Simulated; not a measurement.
# Yb (Fm-3m): phonon-mediated transition temperature

Aim: the phonon-mediated transition temperature of Yb (Fm-3m) at ambient pressure, over a range of μ*. The cell shown first is a relaxed one, from steps not shown here.

Method: DFT LDA, scalar-relativistic, plane waves, PAW, in the first sound run; inputs show where later runs differ.

## (1) The cell after earlier relaxation steps

It takes space group Fm-3m (No. 225, cubic). The conventional cell has a = 4.883 Å, b = 4.883 Å, c = 4.883 Å, α = 90.00°, β = 90.00°, γ = 90.00°. Nearest to Yb lie 12 Yb at 3.45 Å.

As a file:

```cif
data_structure
_symmetry_space_group_name_H-M 'P 1'
_symmetry_Int_Tables_number 1
_cell_length_a 3.4526
_cell_length_b 3.4526
_cell_length_c 3.4526
_cell_angle_alpha 60.000
_cell_angle_beta 60.000
_cell_angle_gamma 60.000
_cell_volume 29.10
loop_
_atom_site_label
_atom_site_type_symbol
_atom_site_fract_x
_atom_site_fract_y
_atom_site_fract_z
_atom_site_occupancy
Yb1 Yb 0.00000 0.00000 0.00000 1
```

## (2) Electron–phonon run: LDA at its own relaxed cell

The run that gives the couplings also evaluates McMillan's and Allen and Dynes's formulas and, where asked, the Eliashberg equations, over a range of μ*.

input.yaml reads:

```yaml
crystal:
  lattice:
    - [0.0, 2.4413665575, 2.4413665575]
    - [2.4413665575, 0.0, 2.4413665575]
    - [2.4413665575, 2.4413665575, 0.0]
  atoms:
    - { symbol: Yb, position: [0.0, 0.0, 0.0] }
kpoints:
  mp_grid: { grid: [8, 8, 8] }
hamiltonian:
  xc: lda
scf:
  occupations: { method: methfessel_paxton, width: 0.2 }
output:
  eigenvalues: true
phonons:
  method: dfpt
  qmesh: [2, 2, 2]
  temperatures: { t_max: 1000, t_step: 50 }
  qpath:
    path:
      - [[0.0, 0.0, 0.0], [0.5, 0.0, 0.5], [0.625, 0.25, 0.625]]
      - [[0.375, 0.375, 0.75], [0.0, 0.0, 0.0], [0.5, 0.5, 0.5], [0.5, 0.25, 0.75], [0.5, 0.0, 0.5]]
    npoints: 10
  electrical_resistivity:
    mesh: [12, 12, 12]
    temperatures: [20.0, 50.0, 80.0, 100.0, 150.0, 200.0, 273.0, 300.0, 400.0, 500.0, 600.0, 800.0]
  superconductivity: { mesh: [12, 12, 12], eliashberg_equations: false }
```

The run is started by

```sh
dft run input.yaml --threads 4 --pin off --max-ram 10240MiB --backend cpu --events-out ev --progress --plain --runs-dir out
```

Numbers of over 12 decimals in the logs are rounded to 6 here.

The log of the run:

```text
Engine: dft, aarch64-unknown-linux-gnu
Pseudopotentials: kind: paw
Pseudopotential: Yb, paw, valence charge 24, recommended cutoff 420 eV (normal), Yb.paw
Functional definition: SPW92
  exchange = slater_x
  correlation = pw_c
Crystal: 1 atoms, lattice volume = 29.102 Å³
Basis set: ecut = 420 eV, 537 PW (Γ), exchange–correlation on 48×48×48 points (8 copies of the dense FFT grid, shifted against one another)
Bands: 16, of which v1, the nominal top of the filled ones, is band 12 counted from 1 (11 counted from 0)
Symmetry: 48 space group operations
k-points: 29 of 512
Non-local potential: Yb, projectors of the file, l = 0: 3, l = 1: 2, l = 2: 2, l = 3: 3
PAW form: soft (Blöchl's): semilocal exchange-correlation on the pseudo side does not see the compensation charge
PAW frozen core: Yb, regenerated for the run's functional, and the local potential with it (the file was generated under x = pbe(κ = 0.804, μ = 0.219515), c = pbe(β = 0.066725))
PAW one-centre angular grid: Yb, 590 points (default); XC on 64 Gauss nodes
Initial density: superposition of atomic densities (chi_scale 0.1, normalization cell)
Initial wavefunctions: pseudopotential atomic-orbital guess
Functional: x = slater, c = lda
SCF iter   1: F=—  HF=-13560.647643 eV  |F-HF|=—  |Δ(HF+E_count)|=         —  Δρ=4.92e-3  dr2=8.37e-3  ethr=3.10e-3  ⟨swp⟩=4.8  Hψ=2265  notcnv=0
preconditioner: auto → Kerker (q_TF=auto, 2.642 Å⁻¹)  [metal: Δε(μ)=0.029 eV  Ē_g=10.152 eV  σ=0.200 eV  W_gap=0.12  n_scr=14 (ndim 8)  ℏωp=32.3 eV  f_vac=0.000  D(μ)=7.60/eV (n_scr^D=168)]
SCF iter   2: F=—  HF=-13560.646959 eV  |F-HF|=—  |Δ(HF+E_count)|=   6.83e-4  S|Δr|=    0.00e0  Δρ=3.57e-3  dr2=5.02e-3  ethr=3.49e-5  ⟨swp⟩=2.0  Hψ=1057  notcnv=0
SCF iter   3: F=—  HF=-13560.649508 eV  |F-HF|=—  |Δ(HF+E_count)|=   2.55e-3  S|Δr|=    0.00e0  Δρ=1.91e-3  dr2=1.51e-3  ethr=2.09e-5  ⟨swp⟩=2.0  Hψ=670  notcnv=0
SCF iter   4: F=—  HF=-13560.649460 eV  |F-HF|=—  |Δ(HF+E_count)|=   4.72e-5  S|Δr|=    0.00e0  Δρ=5.07e-4  dr2=8.25e-5  ethr=6.29e-6  ⟨swp⟩=2.1  Hψ=577  notcnv=0
SCF iter   5: F=—  HF=-13560.649560 eV  |F-HF|=—  |Δ(HF+E_count)|=   9.97e-5  S|Δr|=    0.00e0  Δρ=2.84e-4  dr2=3.13e-5  ethr=3.44e-7  ⟨swp⟩=2.0  Hψ=802  notcnv=0
SCF iter   6: F=—  HF=-13560.649547 eV  |F-HF|=—  |Δ(HF+E_count)|=   1.34e-5  S|Δr|=    0.00e0  Δρ=1.32e-4  dr2=6.17e-6  ethr=1.30e-7  ⟨swp⟩=2.0  Hψ=691  notcnv=0
SCF iter   7: F=—  HF=-13560.649547 eV  |F-HF|=—  |Δ(HF+E_count)|=   2.36e-7  S|Δr|=    0.00e0  Δρ=3.51e-5  dr2=4.18e-7  ethr=2.57e-8  ⟨swp⟩=2.2  Hψ=774  notcnv=0
SCF iter   8: F=—  HF=-13560.649547 eV  |F-HF|=—  |Δ(HF+E_count)|=   7.13e-8  S|Δr|=    0.00e0  Δρ=8.25e-6  dr2=1.48e-8  ethr=1.74e-9  ⟨swp⟩=2.1  Hψ=753  notcnv=0
SCF iter   9: F=—  HF=-13560.649547 eV  |F-HF|=—  |Δ(HF+E_count)|=   6.42e-9  S|Δr|=    0.00e0  Δρ=1.30e-6  dr2=3.12e-10  ethr=6.18e-11  ⟨swp⟩=2.8  Hψ=797  notcnv=0
SCF iter  10: F=—  HF=-13560.649547 eV  |F-HF|=—  |Δ(HF+E_count)|=  2.40e-10  S|Δr|=    0.00e0  Δρ=3.98e-7  dr2=4.69e-11  ethr=1.30e-12  ⟨swp⟩=2.2  Hψ=773  notcnv=0
[...]
SCF 1 converged in 11 iterations: F = -13560.649547 eV  dr2 = 2.15e-12
  greatest PAW one-centre occupation: 0.997 electrons in one spin orbital (limit 2), on the Yb atom at site 0 (counted from 0), in its partial waves of l = 0
NSCF: frozen V_eff on 29 k-points
NSCF: frozen V_eff on 59 k-points
DFPT response loops at q = (0, 0, 0) (fractional): preconditioner auto → Kerker (q_TF=auto, 2.642 Å⁻¹) (partly filled bands, converged f_vac=0.000); β = 1.00, the filter's whole step (`scf.mixing.beta` (0.50) is not read by the response loops under this deck's `scf.mixing.preconditioner`; to damp them name `kerker` or `kerker_dos`, under which they read `scf.mixing.beta`, and type it under 1.00, their step now; both keys bind the ground state too); Broyden in place of MSR1
NSCF: frozen V_eff on 300 k-points
DFPT response loops at q = (0, 0, -0.5) (fractional): mixed as the last ones told, above
NSCF: frozen V_eff on 190 k-points
DFPT response loops at q = (0, -0.5, -0.5) (fractional): mixed as the last ones told, above
[...]
SCF iter   2: F=—  HF=-13560.646959 eV  |F-HF|=—  |Δ(HF+E_count)|=   6.83e-4  S|Δr|=    0.00e0  Δρ=3.57e-3  dr2=5.02e-3  ethr=3.49e-5  ⟨swp⟩=2.0  Hψ=1057  notcnv=0
SCF iter   3: F=—  HF=-13560.649508 eV  |F-HF|=—  |Δ(HF+E_count)|=   2.55e-3  S|Δr|=    0.00e0  Δρ=1.91e-3  dr2=1.51e-3  ethr=2.09e-5  ⟨swp⟩=2.0  Hψ=670  notcnv=0
SCF iter   4: F=—  HF=-13560.649460 eV  |F-HF|=—  |Δ(HF+E_count)|=   4.72e-5  S|Δr|=    0.00e0  Δρ=5.07e-4  dr2=8.25e-5  ethr=6.29e-6  ⟨swp⟩=2.1  Hψ=577  notcnv=0
SCF iter   5: F=—  HF=-13560.649560 eV  |F-HF|=—  |Δ(HF+E_count)|=   9.97e-5  S|Δr|=    0.00e0  Δρ=2.84e-4  dr2=3.13e-5  ethr=3.44e-7  ⟨swp⟩=2.0  Hψ=802  notcnv=0
SCF iter   6: F=—  HF=-13560.649547 eV  |F-HF|=—  |Δ(HF+E_count)|=   1.34e-5  S|Δr|=    0.00e0  Δρ=1.32e-4  dr2=6.17e-6  ethr=1.30e-7  ⟨swp⟩=2.0  Hψ=691  notcnv=0
SCF iter   7: F=—  HF=-13560.649547 eV  |F-HF|=—  |Δ(HF+E_count)|=   2.36e-7  S|Δr|=    0.00e0  Δρ=3.51e-5  dr2=4.18e-7  ethr=2.57e-8  ⟨swp⟩=2.2  Hψ=774  notcnv=0
SCF iter   8: F=—  HF=-13560.649547 eV  |F-HF|=—  |Δ(HF+E_count)|=   7.13e-8  S|Δr|=    0.00e0  Δρ=8.25e-6  dr2=1.48e-8  ethr=1.74e-9  ⟨swp⟩=2.1  Hψ=753  notcnv=0
SCF iter   9: F=—  HF=-13560.649547 eV  |F-HF|=—  |Δ(HF+E_count)|=   6.42e-9  S|Δr|=    0.00e0  Δρ=1.30e-6  dr2=3.12e-10  ethr=6.18e-11  ⟨swp⟩=2.8  Hψ=797  notcnv=0
SCF iter  10: F=—  HF=-13560.649547 eV  |F-HF|=—  |Δ(HF+E_count)|=  2.40e-10  S|Δr|=    0.00e0  Δρ=3.98e-7  dr2=4.69e-11  ethr=1.30e-12  ⟨swp⟩=2.2  Hψ=773  notcnv=0
SCF iter  11: F=-13560.649547 eV  HF=-13560.649547 eV  |F-HF|=9.09e-12  |Δ(HF+E_count)|=  3.64e-12  S|Δr|=    0.00e0  Δρ=9.67e-8  dr2=2.17e-12  ethr=1.00e-12  ⟨swp⟩=3.3  Hψ=1316  notcnv=0
SCF 2 converged in 11 iterations: F = -13560.649547 eV  dr2 = 2.17e-12
NSCF: frozen V_eff on 72 k-points
SCF converged after 11 iterations
Stability not checked: this state was not tested for a lower state beside it, because cold or Methfessel-Paxton smearing, or corrected tetrahedra, fill the levels in a way that the test cannot read (fill_not_monotonic; see scf.lower_state_search)
Free energy (F): -13560.649547 eV
Harris-Foulkes:  -13560.649547 eV  (|F-HF|=7.28e-12)
Internal energy: -13560.752237 eV  (E = F + TS)
E sigma→0 (E₀):  -13560.675219 eV
Entropy (-TS):   0.102691 eV (102.691 meV/atom)
Fermi energy:    13.053543 eV
--- Per-component energies (eV) ---
  E_band       = 61.965731
  E_kinetic    = 358.923834
  E_local      = -5843.434762  (includes V_loc(G=0)·N_el)
  E_nonlocal   = 556.658155
  E_hartree    = 2541.103572
[...]
50.00      3.1656e0              no      3.1656e0      3.1656e0      3.1656e0        3.5060e0          3.0583e0
     80.00      6.0244e0              no      6.0244e0      6.0244e0      6.0244e0        6.5151e0          5.8186e0
    100.00      7.8241e0              no      7.8241e0      7.8241e0      7.8241e0        8.4327e0          7.5565e0
    150.00      1.2165e1              no      1.2165e1      1.2165e1      1.2165e1        1.3057e1          1.1748e1
    200.00      1.6400e1              no      1.6400e1      1.6400e1      1.6400e1        1.7596e1          1.5835e1
    273.00      2.2485e1              no      2.2485e1      2.2485e1      2.2485e1        2.4250e1          2.1704e1
    300.00      2.4697e1              no      2.4697e1      2.4697e1      2.4697e1        2.6740e1          2.3838e1
    400.00      3.2911e1              no      3.2911e1      3.2911e1      3.2911e1        3.6298e1          3.1774e1
    500.00      4.1386e1              no      4.1386e1      4.1386e1      4.1386e1        4.6837e1          4.0005e1
    600.00      5.0525e1              no      5.0525e1      5.0525e1      5.0525e1        5.8870e1          4.8935e1
    800.00      7.0454e1              no      7.0454e1      7.0454e1      7.0454e1        8.7120e1          6.8523e1
  mean free path at 20 K (of a tensor a third of its trace): 659 nm by what each carries, 458 by the Fermi surface alone
  mean free path at 50 K (of a tensor a third of its trace): 70.1 nm by what each carries, 58.2 by the Fermi surface alone
  mean free path at 80 K (of a tensor a third of its trace): 35.6 nm by what each carries, 30.6 by the Fermi surface alone
  mean free path at 100 K (of a tensor a third of its trace): 27.1 nm by what each carries, 23.5 by the Fermi surface alone
  mean free path at 150 K (of a tensor a third of its trace): 17.2 nm by what each carries, 15.1 by the Fermi surface alone
  Hall coefficient in a weak field at 150 K (a third of the trace): 1.388e-9 m³/C (as a tensor it moves by 48.5 % between the two finest meshes); by each state's relaxation time: 1.340e-9 m³/C; by a constant relaxation time: 1.022e-9 m³/C
  mean free path at 200 K (of a tensor a third of its trace): 12.6 nm by what each carries, 11.2 by the Fermi surface alone
  Hall coefficient in a weak field at 200 K (a third of the trace): 1.313e-9 m³/C (as a tensor it moves by 44.2 % between the two finest meshes); by each state's relaxation time: 1.268e-9 m³/C; by a constant relaxation time: 9.778e-10 m³/C
  mean free path at 273 K (of a tensor a third of its trace): 9.02 nm by what each carries, 8.19 by the Fermi surface alone
  Hall coefficient in a weak field at 273 K (a third of the trace): 1.196e-9 m³/C (as a tensor it moves by 38.7 % between the two finest meshes); by each state's relaxation time: 1.154e-9 m³/C; by a constant relaxation time: 8.960e-10 m³/C
  mean free path at 300 K (of a tensor a third of its trace): 8.17 nm by what each carries, 7.46 by the Fermi surface alone
  Hall coefficient in a weak field at 300 K (a third of the trace): 1.154e-9 m³/C (as a tensor it moves by 36.5 % between the two finest meshes); by each state's relaxation time: 1.113e-9 m³/C; by a constant relaxation time: 8.611e-10 m³/C
  mean free path at 400 K (of a tensor a third of its trace): 6.02 nm by what each carries, 5.59 by the Fermi surface alone
  Hall coefficient in a weak field at 400 K (a third of the trace): 1.002e-9 m³/C (as a tensor it moves by 28.7 % between the two finest meshes); by each state's relaxation time: 9.660e-10 m³/C; by a constant relaxation time: 7.152e-10 m³/C
  mean free path at 500 K (of a tensor a third of its trace): 4.74 nm by what each carries, 4.45 by the Fermi surface alone
  Hall coefficient in a weak field at 500 K (a third of the trace): 8.777e-10 m³/C (as a tensor it moves by 20.2 % between the two finest meshes); by each state's relaxation time: 8.464e-10 m³/C; by a constant relaxation time: 5.449e-10 m³/C
  mean free path at 600 K (of a tensor a third of its trace): 3.85 nm by what each carries, 3.64 by the Fermi surface alone
  Hall coefficient in a weak field at 600 K (a third of the trace): 7.607e-10 m³/C (as a tensor it moves by 12.2 % between the two finest meshes); by each state's relaxation time: 7.346e-10 m³/C; by a constant relaxation time: 3.490e-10 m³/C
  mean free path at 800 K (of a tensor a third of its trace): 2.71 nm by what each carries, 2.61 by the Fermi surface alone
  Hall coefficient in a weak field at 800 K (a third of the trace): 5.347e-10 m³/C (as a tensor it moves by 0.7 % between the two finest meshes); by each state's relaxation time: 5.176e-10 m³/C; by a constant relaxation time: (none: it, or that of a finer mesh, parts from a neighbouring mesh's by over half of the finer one's)
  the resistivity times a path that all electrons share, by the Fermi surface of the deck's mesh alone (a third of the trace): 1.841e-15 Ω·m²
  not converged in the mesh (λ; λ_tr; the resistivity at 20 K by 30.70 %; the resistivity at 50 K by 29.80 %; the resistivity at 80 K by 29.72 %; the resistivity at 100 K by 29.55 %; the resistivity at 150 K by 29.18 %; the resistivity at 200 K by 28.88 %; the resistivity at 273 K by 28.54 %; the resistivity at 300 K by 28.39 %; the resistivity at 400 K by 27.96 %; the resistivity at 500 K by 27.42 %; the resistivity [...]
  vibrations of 8 cells: unjudged by the run; compare a larger repeat
  the changes of the potential over all sites missed a rigid shift's by 0.00 % (the site terms' by 0.03 %)
  between the force constants' wavevectors the phonons are obtained by Fourier interpolation alone: along a vector of fewer than three repeats the shortest translation of the supercell is 6.905 Å, and under 8.632 Å the phonon self-energy is left out by default: enlarge phonons.supercell (under dfpt, phonons.qmesh)
--- Superconductivity: potentials and phonons of a 2×2×2 supercell ---
  pairing by harmonic phonons, in the closed forms alone; spin fluctuations are left out, and so is spin–orbit coupling
           mesh         λ    ħω_log (meV)  μ* declared at (meV)
       12×12×12    0.1558           6.475                7.341
          6×6×6    0.2393           6.846                7.583
          3×3×3    0.1488           7.814                8.540
  λ by the species' shares of the modes' patterns: Yb 0.1558
  transition temperature on the deck's mesh (K), isotropic and anisotropic, restricted to the Fermi surface (FSR) and over the full bandwidth (FBW), and the last with the density of states resolved in a narrower window:
        μ*   McMillan   Allen–Dynes      iso. FSR      iso. FBW    aniso. FSR    aniso. FBW  narrow window
      0.08      0.000         0.000             -             -             -             -              -
      0.10      0.000         0.000             -             -             -             -              -
      0.12      0.000         0.000             -             -             -             -              -
      0.13      0.000         0.000             -             -             -             -              -
      0.14      0.000         0.000             -             -             -             -              -
      0.16          -             -             -             -             -             -              -
      0.20          -             -             -             -             -             -              -
  not judged without the Eliashberg equations: between neighbouring meshes, the two finest first, λ moves by 53.59 % and 37.83 %
  vibrations of 8 cells: unjudged by the run; compare a larger repeat
  the changes of the potential over all sites missed a rigid shift's by 0.00 % (the site terms' by 0.03 %)
  between the force constants' wavevectors the phonons are obtained by Fourier interpolation alone: along a vector of fewer than three repeats the shortest translation of the supercell is 6.905 Å, and under 8.632 Å the phonon self-energy is left out by default: enlarge phonons.supercell (under dfpt, phonons.qmesh)
```

It took 69 s on 4 threads of Arm Neoverse V2, shared host; peak memory 1.9 GiB.

Reading the cycles: dr2 is the Hartree energy of the density residual (eV), the measure of convergence; HF is the Harris–Foulkes estimate of the energy, which meets the free energy F at convergence.

This step gave:

```yaml
volume_per_atom: 29.10 Å³
metallic_on_mesh: yes
gap_on_the_k_mesh: 0 eV
zero_point_energy: 0.01286 eV/cell
share_of_imaginary_modes_in_the_plain_interpolation_between_solved_wavevectors: 0
highest_frequency_solved_or_plainly_interpolated: 105.1 cm⁻¹
debye_temperature_second_moment: 133 K
resistivity_at_300_k: 24.7 μΩ cm
coupling_constant_lambda: 0.1558
density_of_states_at_the_fermi_level: 0.5765 states/eV a spin and cell
log_mean_phonon_energy_omega_log: 6.475 meV
transport_coupling_constant_lambda_tr: 0.1705, 0.1705, 0.1705 (xx, yy, zz)
drude_plasma_energy: 2.851, 2.851, 2.851 eV (xx, yy, zz)
resistivity_times_mean_free_path: 18.41, 18.41, 18.41 × 10⁻¹⁶ Ω m² (xx, yy, zz)
second_moment_phonon_energy_omega: 7.341 meV
coupling_lambda_by_branch: 0.073, 0.0609, 0.0219 (branches by rank of frequency)
```

An empty cell: under 1 mK by a formula, or no transition down to the floor of the Eliashberg search. Transition temperatures:

| μ* | McMillan Tc (K) | Allen–Dynes Tc (K) |
| --- | --- | --- |
| 0.08 | - | - |
| 0.1 | - | - |
| 0.12 | - | - |
| 0.13 | - | - |
| 0.14 | - | - |
| 0.16 | - | - |
| 0.2 | - | - |

(Continued in part 2 of 2.)

[Logs are printed without paths, hosts, clocks, repeated set-up lines and the standing remarks that a program may print on its own settings, such as how far it seeks lower states.]

[Hosts, paths, dates, database ids (printed as entryN), source tags and the programs' standing remarks are cut or masked in the printed files.]
